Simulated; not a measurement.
**TePdI2 monolayer: parallel and opposed starts**

Aim: find out whether TePdI2 monolayer keeps magnetic moments.

Main program and level: unnamed code; LDA with U = 2.1 eV on Pd d, ortho-atomic projectors; plane waves, U on orthogonalised atomic orbitals unless named otherwise, collinear spin, no spin–orbit coupling.

**1. Starting point**

The cell holds 8 atoms: 2 Te, 2 Pd and 4 I. Its edges and angles: a = 4.439 Å, b = 7.252 Å, c = 22.330 Å, α = 90.0°, β = 90.0°, γ = 97.2°. It derives from TePdI2. one layer cut from the bulk crystal, unrelaxed, 15 A of vacuum. Vacuum lies along c.

The cell comes from a database of computed structures, and need not be the one that the compound takes in experiment.

**2. Probe run**

One run in the crystal's own cell, under LDA with U = 2.1 eV on Pd d, ortho-atomic projectors, shows which elements keep a moment. Transition or f elements with 0.3 μB or more enter the spin model; moments induced on other atoms do not.

Input file input.yaml:

```yaml
crystal:
  lattice:
    - [4.439126, 0.0, 0.0]
    - [-0.913687, 7.194482, 0.0]
    - [0.0, 0.0, 22.329846]
  atoms:
    - { symbol: Te, position: [0.801653, 0.572931, 0.442556] }
    - { symbol: Te, position: [0.198347, 0.427069, 0.557444] }
    - { symbol: Pd, position: [0.735064, 0.253316, 0.498464], spin: 1.0 }
    - { symbol: Pd, position: [0.264936, 0.746684, 0.501536], spin: 1.0 }
    - { symbol: I, position: [0.095581, 0.488964, 0.335873] }
    - { symbol: I, position: [0.689043, 0.947676, 0.572286] }
    - { symbol: I, position: [0.310957, 0.052324, 0.427714] }
    - { symbol: I, position: [0.904419, 0.511036, 0.664127] }
magnetization:
  spin_polarized: true
kpoints:
  mp_grid: { grid: [6, 4, 1] }
hamiltonian:
  xc: lda
  hubbard:
    sites: [{ species: Pd, l: d, u_eff: 2.1 }]
    projectors: ortho-atomic
scf:
  occupations: { method: fermi_dirac, width: 0.05 }
output:
  eigenvalues: true
```

Launch:

```sh
$ dft run input.yaml --threads 4 --pin off --max-ram 8192MiB --backend cpu --events-out ev --progress --plain --runs-dir out
```

Numbers of over 12 decimals in the logs are rounded to 6 here.

What it wrote:

```text
Engine: dft, aarch64-unknown-linux-gnu
Pseudopotentials: kind: paw
Pseudopotential: Te, paw, valence charge 16, recommended cutoff 420 eV (normal), Te.paw
Pseudopotential: Pd, paw, valence charge 18, recommended cutoff 420 eV (normal), Pd.paw
Pseudopotential: I, paw, valence charge 17, recommended cutoff 420 eV (normal), I.paw
Functional definition: SPW92
  exchange = slater_x
  correlation = pw_c
Crystal: 8 atoms, lattice volume = 713.153 Å³
Basis set: ecut = 420 eV, 13947 PW (Γ)
Bands: 83, of which v1, the nominal top of the filled ones, is band 68 counted from 1 (67 counted from 0)
Symmetry: 2 space group operations
Space group: P-1 (ITA 2), of the structure as read, at distance tolerance 8.9e-5 Å
Magnetic group: BNS 2.4 (UNI 4), of the structure as read, at distance tolerance 8.9e-5 Å
k-points: 14 of 24
Non-local potential: Te, projectors of the file, l = 0: 2, l = 1: 2, l = 2: 2, l = 3: 2
Non-local potential: Pd, projectors of the file, l = 0: 2, l = 1: 2, l = 2: 2, l = 3: 1
Non-local potential: I, projectors of the file, l = 0: 2, l = 1: 2, l = 2: 2, l = 3: 2
PAW form: soft (Blöchl's): semilocal exchange-correlation on the pseudo side does not see the compensation charge
PAW frozen core: Te, regenerated for the run's functional, and the local potential with it (the file was generated under x = pbe(κ = 0.804, μ = 0.219515), c = pbe(β = 0.066725))
PAW frozen core: Pd, regenerated for the run's functional, and the local potential with it (the file was generated under x = pbe(κ = 0.804, μ = 0.219515), c = pbe(β = 0.066725))
PAW frozen core: I, regenerated for the run's functional, and the local potential with it (the file was generated under x = pbe(κ = 0.804, μ = 0.219515), c = pbe(β = 0.066725))
PAW one-centre angular grid: Te, 590 points (default); XC on 64 Gauss nodes
PAW one-centre angular grid: Pd, 590 points (default); XC on 64 Gauss nodes
PAW one-centre angular grid: I, 590 points (default); XC on 64 Gauss nodes
Initial density: superposition of atomic densities (neutral atoms: chi_scale 0, normalization atom)
Starting moments: Σ|m| = 2 μB on 2 of 8 sites
Initial wavefunctions: pseudopotential atomic-orbital guess
Functional: x = slater, c = lda
SCF iter   1: F=—  HF=-56770.881266 eV  |F-HF|=—  |Δ(HF+E_count)|=         —  Δρ=3.72e-2 (↑3.72e-2 ↓1.81e-2)  dr2=3.49e1  dr2_m=8.55e-1  M=0.012 μB ∫|m|=0.907 μB  β_m=0.30  ethr=3.10e-3  ⟨swp⟩=9.9  Hψ=11174  notcnv=0  defer=69
preconditioner: auto → Resta (q_TF=auto, 2.070 Å⁻¹)  ε∞=2.5  [insulator: Δε(μ)=0.307 eV  Ē_g=8.762 eV  σ=0.050 eV  W_gap=0.87  n_scr=108 (ndim 8)  ℏωp=10.8 eV  f_vac=0.610  D(μ)=0.23/eV (n_scr^D=0)  ε∞_Penn≈2.5  vacuum switching on, ρ_ref=5.6e-3 e/Å³]
[...]
iter 15 did not close the SCF: its close was put off for a magnetic moment that had not settled (scf_convergence_deferred on its scf_iter line)
SCF iter  15: F=-56766.729768 eV  HF=-56766.729768 eV  |F-HF|=5.46e-10  |Δ(HF+E_count)|=   6.37e-9  Δρ=3.98e-7 (↑3.98e-7 ↓2.74e-7)  dr2=3.89e-10  dr2_m=6.73e-10  M=0.000 μB ∫|m|=0.000 μB  β_m=0.76  ethr=3.40e-11  ⟨swp⟩=1.1  Hψ=5356  notcnv=0
SCF iter  16: F=-56766.729768 eV  HF=-56766.729768 eV  |F-HF|=3.64e-11  |Δ(HF+E_count)|=  8.22e-10  Δρ=1.04e-7 (↑9.50e-8 ↓1.04e-7)  dr2=1.48e-10  dr2_m=3.16e-11  M=0.000 μB ∫|m|=0.000 μB  ethr=1.00e-12  ⟨swp⟩=1.1  Hψ=6199  notcnv=0
SCF 1 converged in 16 iterations: F = -56766.729768 eV  dr2 = 1.48e-10
[...]
WARN: the starting moments were not kept: the SCF closed with an absolute magnetisation of 8.7e-6 μB, where they sum to 2 μB in size (2 sites). That is at most 0.1 of that sum. Measured as dr2_m measures the in/out step, that magnetisation stands 3.1e-12 eV from none, at or under the dr2_threshold of 1.0e-7 eV: it is no larger than a step whose dr2_m would equal this threshold. The system may hold no moment; this SCF [...]
SCF converged after 16 iterations
Magnetization: 0.0000 μB (68.0000 up, 68.0000 down)
Absolute magnetization: 0.0000 μB (∫|ρ↑−ρ↓|, with the PAW one-centre terms)
Spin contamination: 0.0000 ħ² per cell (⟨S²⟩ above its minimum at these occupations)
Per-site moments (μB) at R_I (Å): [(-6.18153387922213e-7, 1.079308), (-6.181533881256837e-7, 1.079308), (-2.1717048182602042e-7, 1.079308), (-2.171704816568657e-7, 1.079308), (6.37582016398269e-7, 1.162960), (8.601033628398983e-8, 1.127685), (8.601033644921622e-8, 1.127685), (6.375820162338905e-7, 1.162960)]
Free energy (F): -56766.729768 eV
Harris-Foulkes:  -56766.729768 eV  (|F-HF|=3.64e-11)
Internal energy: -56766.729725 eV  (E = F + TS)
E sigma→0 (E₀):  -56766.729747 eV
Entropy (-TS):   -0.000042 eV (-0.005 meV/atom)
Fermi energy:    -0.704541 eV
--- Per-component energies (eV) ---
  E_band       = -3834.139132
  E_kinetic    = 2146.658247
  E_local      = -105626.544925  (includes V_loc(G=0)·N_el)
  E_nonlocal   = -506.900670
  E_hartree    = 52208.309727
  E_xc         = -1087.306959
  E_vxc        = -1140.520466  (∫ρ·V_xc dr)
  E_hubbard    = 1.171551  (on-site DFT+U / exact-exchange correction)
  E_vhub       = -17.236028  (the Hubbard potential's part of the band-sum identity)
  E_paw        = -34904.846523  (= ΣΔE_a)
  E_vpaw       = -3106.215816  (= ΣTr[D̂ρ^β])
  E_aug_tail   = 0.000224  (compensation charges beyond the density's cutoff)
  E_ewald      = 30996.885954
  E_core_change = 5.843650  (= ΣΔE_core)
  E_smearing   = -0.000042  (= −TS)
  E_closure    = -0.000000  (closes the sum)
  Σ components = -56766.729768   (vs F -56766.729768, Δ=0.00e0)
--- Band table (eV; the first three rows and the last of 28) ---
  k-point 0 ↑: bands = [... 64 lower, -1.6009, -1.5009, -1.3803, -1.1900, 0.3030, 0.3702, 0.7201, 0.8887, ... 11 higher]
  k-point 1 ↑: bands = [... 64 lower, -1.6884, -1.5256, -1.3371, -1.2401, 0.0815, 0.2403, 0.5000, 0.9413, ... 11 higher]
  k-point 2 ↑: bands = [... 64 lower, -1.7631, -1.7367, -1.4280, -1.2736, -0.0579, 0.0322, 0.4602, 0.9542, ... 11 higher]
  k-point 13 ↓: bands = [... 64 lower, -1.9748, -1.8869, -1.7050, -1.2424, -0.0253, 0.4338, 0.5330, 0.9424, ... 11 higher]
Occupation matrices written to <dir>
```

Wall time 49 s (4 threads of Arm Neoverse V1, shared host); peak memory 2.4 GiB.

No atom keeps a moment above 0.05 μB.

The run ends non-magnetic; no element reaches 0.3 μB.

**3. Parallel+ start**

The parallel start is run again with a narrower occupation width, which is kinder to small moments.

input.yaml: that of step 2 with these lines changed.

```diff
@@ -24,3 +24,3 @@
 scf:
-  occupations: { method: fermi_dirac, width: 0.05 }
+  occupations: { method: fermi_dirac, width: 0.04 }
 output:
```

What it wrote:

```text
[...]
Crystal: 8 atoms, lattice volume = 713.153 Å³
Basis set: ecut = 420 eV, 13947 PW (Γ)
Bands: 83, of which v1, the nominal top of the filled ones, is band 68 counted from 1 (67 counted from 0)
Symmetry: 2 space group operations
[...]
k-points: 14 of 24
[...]
Starting moments: Σ|m| = 2 μB on 2 of 8 sites
[...]
SCF iter   1: F=—  HF=-56770.880852 eV  |F-HF|=—  |Δ(HF+E_count)|=         —  Δρ=3.73e-2 (↑3.73e-2 ↓1.81e-2)  dr2=3.48e1  dr2_m=8.59e-1  M=0.005 μB ∫|m|=0.907 μB  β_m=0.30  ethr=3.10e-3  ⟨swp⟩=10.2  Hψ=11317  notcnv=0  defer=56
[...]
SCF iter  16: F=-56766.729764 eV  HF=-56766.729764 eV  |F-HF|=5.82e-11  |Δ(HF+E_count)|=  7.42e-10  Δρ=1.03e-7 (↑9.40e-8 ↓1.03e-7)  dr2=1.46e-10  dr2_m=3.09e-11  M=0.000 μB ∫|m|=0.000 μB  ethr=1.00e-12  ⟨swp⟩=1.3  Hψ=6072  notcnv=0
SCF 1 converged in 16 iterations: F = -56766.729764 eV  dr2 = 1.46e-10
[...]
SCF converged after 16 iterations
Magnetization: 0.0000 μB (68.0000 up, 68.0000 down)
Absolute magnetization: 0.0000 μB (∫|ρ↑−ρ↓|, with the PAW one-centre terms)
[...]
Per-site moments (μB) at R_I (Å): [(-6.120491971724094e-7, 1.079308), (-6.120491972989906e-7, 1.079308), (-2.1271574026301275e-7, 1.079308), (-2.127157400624331e-7, 1.079308), (6.321193051988443e-7, 1.162960), (8.530329092611365e-8, 1.127685), (8.530329076019128e-8, 1.127685), (6.321193052190745e-7, 1.162960)]
Free energy (F): -56766.729764 eV
[...]
Internal energy: -56766.729760 eV  (E = F + TS)
E sigma→0 (E₀):  -56766.729762 eV
Entropy (-TS):   -0.000004 eV (-0.000 meV/atom)
Fermi energy:    -0.709846 eV
[...]
--- Band table (eV; the first three rows and the last of 28) ---
  k-point 0 ↑: bands = [... 64 lower, -1.6009, -1.5009, -1.3803, -1.1900, 0.3030, 0.3702, 0.7201, 0.8887, ... 11 higher]
  k-point 1 ↑: bands = [... 64 lower, -1.6884, -1.5256, -1.3371, -1.2401, 0.0815, 0.2403, 0.5000, 0.9413, ... 11 higher]
  k-point 2 ↑: bands = [... 64 lower, -1.7631, -1.7367, -1.4280, -1.2736, -0.0579, 0.0322, 0.4602, 0.9542, ... 11 higher]
  k-point 13 ↓: bands = [... 64 lower, -1.9748, -1.8869, -1.7050, -1.2424, -0.0253, 0.4339, 0.5330, 0.9424, ... 11 higher]
Occupation matrices written to <dir>
```

Wall time 55 s (4 threads); peak memory 2.4 GiB.

No atom keeps a moment above 0.05 μB.

The run ends non-magnetic.

**4. Compensated +− start**

Some crystals lose a parallel moment but keep an opposed one, so this pattern is tried.

input.yaml: that of step 3 with these lines changed.

```diff
@@ -9,3 +9,3 @@
     - { symbol: Pd, position: [0.735064, 0.253316, 0.498464], spin: 1.0 }
-    - { symbol: Pd, position: [0.264936, 0.746684, 0.501536], spin: 1.0 }
+    - { symbol: Pd, position: [0.264936, 0.746684, 0.501536], spin: -1.0 }
     - { symbol: I, position: [0.095581, 0.488964, 0.335873] }
@@ -27 +27,5 @@
   eigenvalues: true
+  write_density: true
+  write_potential: true
+  elf: true
+  volumetric_format: npy
```

What it wrote:

```text
[...]
Crystal: 8 atoms, lattice volume = 713.153 Å³
Basis set: ecut = 420 eV, 13947 PW (Γ)
Bands: 83, of which v1, the nominal top of the filled ones, is band 68 counted from 1 (67 counted from 0)
Symmetry: 1 space group operations
[...]
k-points: 14 of 24 (time reversal used)
[...]
Starting moments: Σ|m| = 2 μB on 2 of 8 sites
[...]
k-point 1 ↑: bands = [... 64 lower, -1.6884, -1.5256, -1.3370, -1.2401, 0.0815, 0.2403, 0.5000, 0.9413, ... 11 higher]
  k-point 2 ↑: bands = [... 64 lower, -1.7631, -1.7367, -1.4280, -1.2736, -0.0579, 0.0322, 0.4602, 0.9542, ... 11 higher]
  k-point 13 ↓: bands = [... 64 lower, -1.9748, -1.8869, -1.7049, -1.2424, -0.0253, 0.4339, 0.5330, 0.9424, ... 11 higher]
Occupation matrices written to <dir>
[key lines of the parts left out:]
SCF converged after 18 iterations
Magnetization: 0.0000 μB (68.0000 up, 68.0000 down)
Free energy (F): -56766.729764 eV
Fermi energy:    -0.709845 eV
```

The job ended after 1.7 min (4 threads; peak memory 2.8 GiB; 6.7 min of CPU time).

No atom keeps a moment above 0.05 μB.

The run ends non-magnetic.

**5. Compensated q=(1/2,0,0) +−−+ start**

Some crystals lose a parallel moment but keep an opposed one, so this pattern is tried.

Input file input.yaml:

```yaml
crystal:
  lattice:
    - [8.878252, 0.0, 0.0]
    - [-0.913687, 7.194482, 0.0]
    - [0.0, 0.0, 22.329846]
  atoms:
    - { symbol: Te, position: [0.4008265, 0.572931, 0.442556] }
    - { symbol: Te, position: [0.9008265, 0.572931, 0.442556] }
    - { symbol: Te, position: [0.0991735, 0.427069, 0.557444] }
    - { symbol: Te, position: [0.5991735, 0.427069, 0.557444] }
    - { symbol: Pd, position: [0.367532, 0.253316, 0.498464], spin: 1.0 }
    - { symbol: Pd, position: [0.867532, 0.253316, 0.498464], spin: -1.0 }
    - { symbol: Pd, position: [0.132468, 0.746684, 0.501536], spin: -1.0 }
    - { symbol: Pd, position: [0.632468, 0.746684, 0.501536], spin: 1.0 }
    - { symbol: I, position: [0.0477905, 0.488964, 0.335873] }
    - { symbol: I, position: [0.5477905, 0.488964, 0.335873] }
    - { symbol: I, position: [0.3445215, 0.947676, 0.572286] }
    - { symbol: I, position: [0.8445215, 0.947676, 0.572286] }
    - { symbol: I, position: [0.1554785, 0.052324, 0.427714] }
    - { symbol: I, position: [0.6554785, 0.052324, 0.427714] }
    - { symbol: I, position: [0.4522095, 0.511036, 0.664127] }
    - { symbol: I, position: [0.9522095, 0.511036, 0.664127] }
magnetization:
  spin_polarized: true
kpoints:
  mp_grid: { grid: [3, 4, 1] }
hamiltonian:
  xc: lda
  hubbard:
    sites: [{ species: Pd, l: d, u_eff: 2.1 }]
    projectors: ortho-atomic
scf:
  occupations: { method: fermi_dirac, width: 0.04 }
output:
  eigenvalues: true
```

What it wrote:

```text
[...]
Crystal: 16 atoms, lattice volume = 1426.306 Å³
Basis set: ecut = 420 eV, 27847 PW (Γ)
Bands: 166, of which v1, the nominal top of the filled ones, is band 136 counted from 1 (135 counted from 0)
Symmetry: 2 space group operations
[...]
k-points: 7 of 12
[...]
Starting moments: Σ|m| = 4 μB on 4 of 16 sites
[...]
k-point 1 ↑: bands = [... 132 lower, -1.5256, -1.3887, -1.3371, -1.2401, -0.1842, 0.0815, 0.2129, 0.2403, ... 26 higher]
  k-point 2 ↑: bands = [... 132 lower, -1.7050, -1.4280, -1.2736, -1.2424, -0.0579, -0.0253, 0.0322, 0.4339, ... 26 higher]
  k-point 6 ↓: bands = [... 132 lower, -1.6492, -1.5258, -1.3961, -1.1635, -0.1031, 0.0318, 0.0607, 0.4332, ... 26 higher]
Occupation matrices written to <dir>
[key lines of the parts left out:]
SCF converged after 16 iterations
Magnetization: 0.0000 μB (136.0000 up, 136.0000 down)
Free energy (F): -113533.459528 eV
Fermi energy:    -0.709846 eV
```

The job ended after 71 s (4 threads; peak memory 5.6 GiB; 4.5 min of CPU time).

No atom keeps a moment above 0.05 μB.

The run ends non-magnetic.

**6. Summary of results**

| Property | Result |
| --- | --- |
| start “parallel ++” | non-magnetic |
| start “compensated +−” | non-magnetic |
| start “compensated q=(1/2,0,0) +−−+” | non-magnetic |

TePdI2 monolayer keeps no moment at this level from any start that finished.

[Logs and program files are shortened in this print: banners, set-up blocks, solver, clock and traceback lines can be left out without a mark of their own.]

[Logs are printed without paths, hosts, clocks, repeated set-up lines and the standing remarks that a program may print on its own settings, such as how far it seeks lower states.]

[Hosts, paths, dates, database ids (printed as entryN), source tags and the programs' standing remarks are cut or masked in the printed files.]

[Where a cell is said to come from a database of computed structures, the database is the Materials Project.]
